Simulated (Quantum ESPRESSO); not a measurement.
## Magnetic state of FeP from several starts

Aim: find out which collinear order of FeP costs least.

Calculated with Quantum ESPRESSO 7.5; PBE; plane waves with GBRV 1.5 PBE potentials, no spin-orbit coupling.

Experimental background.

For FeP, MnP-type orthorhombic, helimagnetic (earlier literature work), “Anisotropic hyperfine interactions in FeP studied by 57Fe Mossbauer spectroscopy and 31P NMR” (2015, arxiv:1509.06953) quotes earlier work: moment (Fe2 moment in the two-site helical model) 0.46 μB [literature value from one of two magnetic models that the neutron data could not …].

## 1. Set-up

It takes space group Pnma (No. 62, orthorhombic). The conventional cell has a = 5.187 Å, b = 3.093 Å, c = 5.793 Å, α = 90.00°, β = 90.00°, γ = 90.00°. Nearest to Fe lie 6 P at 2.26 to 2.35 Å. P has 6 Fe at 2.26 to 2.35 Å nearest. Farther neighbours are not listed.

The cell comes from the Crystallography Open Database.

## 2. Run 1 (ferro ++++)

The signs are those of the starting moments on the seeded atoms, the atoms that are given a moment.

pw.in reads:

```
&CONTROL
  calculation = 'scf'
  prefix = 'pwscf'
  outdir = './tmp'
  pseudo_dir = './pseudo'
  disk_io = 'nowf'
/
&SYSTEM
  ibrav = 0
  celldm(1) = 8
  nat = 8
  ntyp = 2
  ecutwfc = 40
  ecutrho = 280
  nbnd = 60
  occupations = 'smearing'
  smearing = 'fd'
  degauss = 0.00367493
  nspin = 2
  starting_magnetization(1) = 0.175
  starting_magnetization(2) = 0
/
&ELECTRONS
  conv_thr = 1.6d-08
  electron_maxstep = 150
  mixing_beta = 0.3
/
ATOMIC_SPECIES
Fe     55.8450 fe_pbe_v1.5.uspp.F.UPF
P      30.9738 p_pbe_v1.5.uspp.F.UPF
CELL_PARAMETERS alat
   1.2252511760542    0.0000000000000    0.0000000000000
   0.0000000000000    0.7306153629334    0.0000000000000
   0.0000000000000    0.0000000000000    1.3683979299946
ATOMIC_POSITIONS crystal
Fe      0.9950000000    0.7500000000    0.2000000000
Fe      0.0050000000    0.2500000000    0.8000000000
Fe      0.5050000000    0.2500000000    0.7000000000
Fe      0.4950000000    0.7500000000    0.3000000000
P       0.8100000000    0.7500000000    0.5700000000
P       0.1900000000    0.2500000000    0.4300000000
P       0.6900000000    0.2500000000    0.0700000000
P       0.3100000000    0.7500000000    0.9300000000
K_POINTS automatic
6 10 6 0 0 0
```

Started as:

```sh
$ OMP_NUM_THREADS=1 mpirun -n 4 pw.x -nk 4 -in pw.in > pw.out
```

The log of the run:

```text
Program PWSCF v.7.5 starts

     Message from routine setup:
     using ibrav=0 with symmetry is DISCOURAGED, use correct ibrav instead

     K-points division:     npool     =       4
     Subspace diagonalization in iterative solution of the eigenvalue problem:

     G-vector sticks info
     --------------------
     sticks:   dense  smooth     PW     G-vecs:    dense   smooth      PW
     Sum        1283     725    225                49609    21437    3665

     Using Slab Decomposition

     bravais-lattice index     =            0
     lattice parameter (alat)  =       8.0000  a.u.
     unit-cell volume          =     627.1859 (a.u.)^3
     number of atoms/cell      =            8
     number of atomic types    =            2
     number of electrons       =        84.00
     number of Kohn-Sham states=           60
     kinetic-energy cutoff     =      40.0000  Ry
     charge density cutoff     =     280.0000  Ry
     scf convergence threshold =      1.6E-08
     mixing beta               =       0.3000
     number of iterations used =            8  plain     mixing
     Exchange-correlation=  SLA  PW   PBX  PBC
                           (   1   4   3   4   0   0   0)

     celldm(1)=   8.000000  celldm(2)=   0.000000  celldm(3)=   0.000000
     celldm(4)=   0.000000  celldm(5)=   0.000000  celldm(6)=   0.000000

     crystal axes: (cart. coord. in units of alat)
               a(1) = (   1.225251   0.000000   0.000000 )
               a(2) = (   0.000000   0.730615   0.000000 )
               a(3) = (   0.000000   0.000000   1.368398 )

     reciprocal axes: (cart. coord. in units 2 pi/alat)
               b(1) = (  0.816159  0.000000  0.000000 )
               b(2) = (  0.000000  1.368709  0.000000 )
               b(3) = (  0.000000  0.000000  0.730782 )

     PseudoPot. # 1 for Fe read from file:
     fe_pbe_v1.5.uspp.F.UPF
     Pseudo is Ultrasoft + core correction, Zval = 16.0
     Generated by new atomic code, or converted to UPF format
     Using radial grid of  861 points,  6 beta functions with:
                l(1) =   0
                l(2) =   0
                l(3) =   1
                l(4) =   1
                l(5) =   2
                l(6) =   2
     Q(r) pseudized with  8 coefficients,  rinner =    1.000   1.000   1.000
                                                       1.000   1.000

     PseudoPot. # 2 for P  read from file:
     p_pbe_v1.5.uspp.F.UPF
     Pseudo is Ultrasoft + core correction, Zval =  5.0
     Generated by new atomic code, or converted to UPF format
     Using radial grid of  903 points,  6 beta functions with:
                l(1) =   0
                l(2) =   0
                l(3) =   1
                l(4) =   1
                l(5) =   2
                l(6) =   2
     Q(r) pseudized with  8 coefficients,  rinner =    1.300   1.300   1.300
                                                       1.300   1.300

     atomic species   valence    mass     pseudopotential
     Fe               16.00    55.84500     Fe( 1.00)
     P                 5.00    30.97380     P ( 1.00)

     Starting magnetic structure
     atomic species   magnetization
     Fe              0.175
     P               0.000

      8 Sym. Ops., with inversion, found ( 6 have fractional translation)

   Cartesian axes

     site n.     atom                  positions (alat units)
         1        Fe     tau(   1) = (   1.2191249   0.5479615   0.2736796  )
         2        Fe     tau(   2) = (   0.0061263   0.1826538   1.0947183  )
         3        Fe     tau(   3) = (   0.6187518   0.1826538   0.9578786  )
         4        Fe     tau(   4) = (   0.6064993   0.5479615   0.4105194  )
         5        P      tau(   5) = (   0.9924535   0.5479615   0.7799868  )
         6        P      tau(   6) = (   0.2327977   0.1826538   0.5884111  )
         7        P      tau(   7) = (   0.8454233   0.1826538   0.0957879  )
         8        P      tau(   8) = (   0.3798279   0.5479615   1.2726101  )

     number of k points=    96  Fermi-Dirac smearing, width (Ry)=  0.0037
                       cart. coord. in units 2pi/alat
        k(    1) = (   0.0000000   0.0000000   0.0000000), wk =   0.0027778
        k(    2) = (   0.0000000   0.0000000   0.1217969), wk =   0.0055556
        k(    3) = (   0.0000000   0.0000000   0.2435939), wk =   0.0055556
        k(    4) = (   0.0000000   0.0000000  -0.3653908), wk =   0.0027778
        k(    5) = (   0.0000000   0.1368709   0.0000000), wk =   0.0055556
        [... 91 further k-points ...]

     Dense  grid:    49609 G-vectors     FFT dimensions: (  54,  32,  60)

     Smooth grid:    21437 G-vectors     FFT dimensions: (  40,  24,  48)

     Check: negative core charge=   -0.000036
     Generating pointlists ...
     new r_m :   0.2204 (alat units)  1.7632 (a.u.) for type    1
     new r_m :   0.2204 (alat units)  1.7632 (a.u.) for type    2

     Initial potential from superposition of free atoms

     starting charge      79.9993, renormalised to      84.0000
     Starting wfcs are   68 randomized atomic wfcs

     Self-consistent Calculation

     iteration #  1     ecut=    40.00 Ry     beta= 0.30
     Davidson diagonalization with overlap
     ethr =  1.00E-02,  avg # of iterations =  4.7

     total energy              =   -1061.69120933 Ry
     estimated scf accuracy    <       6.75018637 Ry

     total magnetization       =     6.16 Bohr mag/cell
     absolute magnetization    =     7.32 Bohr mag/cell

     iteration #  2     ecut=    40.00 Ry     beta= 0.30
     Davidson diagonalization with overlap
     ethr =  8.04E-03,  avg # of iterations =  2.1

     total energy              =   -1062.90977814 Ry
     estimated scf accuracy    <       7.18039981 Ry

     total magnetization       =     3.30 Bohr mag/cell
     absolute magnetization    =     4.90 Bohr mag/cell

     iteration #  3     ecut=    40.00 Ry     beta= 0.30
     Davidson diagonalization with overlap
     ethr =  8.04E-03,  avg # of iterations =  1.0

     total energy              =   -1063.71593683 Ry
     estimated scf accuracy    <       0.17721603 Ry

     total magnetization       =     4.93 Bohr mag/cell
     absolute magnetization    =     6.47 Bohr mag/cell

     [... further iterations left out ...]

     iteration # 14     ecut=    40.00 Ry     beta= 0.30
     Davidson diagonalization with overlap
     ethr =  4.61E-09,  avg # of iterations =  1.6

     total energy              =   -1063.80733910 Ry
     estimated scf accuracy    <       0.00000106 Ry

     total magnetization       =     1.69 Bohr mag/cell
     absolute magnetization    =     2.09 Bohr mag/cell

     iteration # 15     ecut=    40.00 Ry     beta= 0.30
     Davidson diagonalization with overlap
     ethr =  1.26E-09,  avg # of iterations =  2.3

     total energy              =   -1063.80733948 Ry
     estimated scf accuracy    <       0.00000010 Ry

     total magnetization       =     1.69 Bohr mag/cell
     absolute magnetization    =     2.10 Bohr mag/cell

     iteration # 16     ecut=    40.00 Ry     beta= 0.30
     Davidson diagonalization with overlap
     ethr =  1.17E-10,  avg # of iterations =  3.1

     total energy              =   -1063.80733966 Ry
     estimated scf accuracy    <       0.00000007 Ry

     total magnetization       =     1.69 Bohr mag/cell
     absolute magnetization    =     2.10 Bohr mag/cell

     iteration # 17     ecut=    40.00 Ry     beta= 0.30
     Davidson diagonalization with overlap
     ethr =  8.39E-11,  avg # of iterations =  2.0

     Magnetic moment per site  (integrated on atomic sphere of radius R)
     atom   1 (R=0.220)  charge= 14.0799  magn=  0.4558
     atom   2 (R=0.220)  charge= 14.0799  magn=  0.4558
     atom   3 (R=0.220)  charge= 14.0799  magn=  0.4558
     atom   4 (R=0.220)  charge= 14.0799  magn=  0.4558
     atom   5 (R=0.220)  charge=  2.6361  magn= -0.0246
     atom   6 (R=0.220)  charge=  2.6361  magn= -0.0246
     atom   7 (R=0.220)  charge=  2.6361  magn= -0.0246
     atom   8 (R=0.220)  charge=  2.6361  magn= -0.0246

     End of self-consistent calculation

     Number of k-points >= 100: set verbosity='high' to print the bands.

     the Fermi energy is    16.0749 ev

!    total energy              =   -1063.80733972 Ry
     estimated scf accuracy    <          1.7E-09 Ry
     smearing contrib. (-TS)   =      -0.00234124 Ry
     internal energy E=F+TS    =   -1063.80499847 Ry

     The total energy is F=E-TS. E is the sum of the following terms:
     one-electron contribution =    -592.93939308 Ry
     hartree contribution      =     345.52802352 Ry
     xc contribution           =    -141.18157331 Ry
     ewald contribution        =    -675.21205561 Ry

     total magnetization       =     1.69 Bohr mag/cell
     absolute magnetization    =     2.10 Bohr mag/cell

     convergence has been achieved in  17 iterations

=------------------------------------------------------------------------------=
   JOB DONE.
=------------------------------------------------------------------------------=
```

Elapsed: 4.4 min, on 4 MPI ranks of Arm Neoverse V1, shared host; peak memory 0.86 GiB.

Spin moment in the atom's sphere by atom:

```csv
atom,spin moment in the atom's sphere (μB)
Fe1,0.456
Fe2,0.456
Fe3,0.456
Fe4,0.456
P5,-0.025
P6,-0.025
P7,-0.025
P8,-0.025
```

Read from the output:

| Item | Value |
| --- | --- |
| smearing term TS | 0.03185 eV |
| magnetization | 1.691 μB |
| absolute magnetization | 2.098 μB |
| final state | ferromagnetic |

Spin density in the ac plane at fractional y = 0.250, with atoms of Fe and P within 0.2 Å of it.

Values in units of 1e-1 e/Å³, 15 rows by 14 columns, each cell a mean:
```
 0.3  0.3  0.1  0.0  0.0  0.0  0.0 -0.1 -0.1 -0.1 -0.1 -0.1  0.0  0.1
 3.6  1.9  0.3  0.0  0.0  0.0  0.0  0.0  0.0 -0.1 -0.1  0.0  0.2  1.2
 8.9  4.2  0.5  0.0  0.0  0.2  0.9  0.8  0.3  0.0  0.0  0.1  0.7  4.3
 5.7  1.6  0.2  0.0  0.1  1.0  6.1  5.8  1.6  0.2  0.0  0.1  0.9  6.3
 0.8  0.2  0.0  0.0  0.1  0.8  4.5  8.5  4.3  0.5  0.0  0.0  0.2  0.9
 0.0  0.0 -0.1 -0.1  0.0  0.2  1.3  3.4  2.0  0.3  0.0  0.0  0.0  0.0
-0.1 -0.1 -0.1 -0.1 -0.1  0.0  0.1  0.3  0.3  0.1  0.0  0.0  0.0  0.0
-0.1 -0.1 -0.1  0.0 -0.1  0.0  0.0  0.0  0.0  0.0  0.0  0.0  0.0  0.0
-0.1 -0.1 -0.1 -0.1 -0.1 -0.1  0.0  0.0  0.0  0.0  0.0  0.0  0.0  0.0
-0.1 -0.1 -0.1 -0.1 -0.1 -0.1 -0.1  0.0  0.0  0.0  0.0  0.0  0.0  0.0
-0.1 -0.1 -0.1 -0.1 -0.1 -0.1 -0.1 -0.1 -0.1  0.0  0.0  0.0  0.0 -0.1
-0.1 -0.1  0.0  0.0  0.0  0.0 -0.1 -0.1 -0.1 -0.1 -0.1 -0.1 -0.1 -0.1
 0.0  0.0  0.0  0.0  0.0  0.0 -0.1 -0.1 -0.1 -0.1 -0.1 -0.1 -0.1 -0.1
 0.0  0.0  0.0  0.0  0.0  0.0  0.0 -0.1 -0.1 -0.1 -0.1 -0.1 -0.1  0.0
 0.0  0.0  0.0  0.0  0.0  0.0  0.0 -0.1 -0.1 -0.1  0.0 -0.1  0.0  0.0
```
Columns run along a (5.2 Å), rows up along c (5.8 Å). Atoms in or near the plane, at fractional coordinates: Fe at (0.00, 0.80), Fe at (0.50, 0.70), P at (0.19, 0.43), P at (0.69, 0.07).

Valence density in the ac plane at fractional y = 0.250, with atoms of Fe and P within 0.2 Å of it. It is the smooth field of the valence electrons, not physical close to the nuclei.

Ten steps, logarithmic in the rise over the least value, from '_' (0 e/Å³) to '@' (22 e/Å³), each cell a mean:
```
::::..______..::::::::::::::
%%++::........::::::::::--**
@@%%--....::==++--::..::++@@
@@##--....==%%@@##--....==%%
++--::..::++@@@@%%--....::==
::::::::::--**%%**::........
::::::::::::::::::..______..
::::::::::::....__________..
::::----::::..____________..
::::::::::::..______________
..::::::..............______
........______..::::::......
____________..::::::::::::..
____________..::::----::::..
..__________..::::::::::::..
```
Columns run along a (5.2 Å), rows up along c (5.8 Å). Atoms in or near the plane, at fractional coordinates: Fe at (0.00, 0.80), Fe at (0.50, 0.70), P at (0.19, 0.43), P at (0.69, 0.07).

(Part 1 of 2 ends here.)

[Logs and program files are shortened in this print: banners, set-up blocks, solver, clock and traceback lines can be left out without a mark of their own.]

[Logs are printed without paths, hosts, clocks, repeated set-up lines and the standing remarks that a program may print on its own settings, such as how far it seeks lower states.]

[Hosts, paths, dates, database ids (printed as entryN), source tags and the programs' standing remarks are cut or masked in the printed files.]

[Where a cell is said to come from a database of computed structures, the database is the Materials Project.]
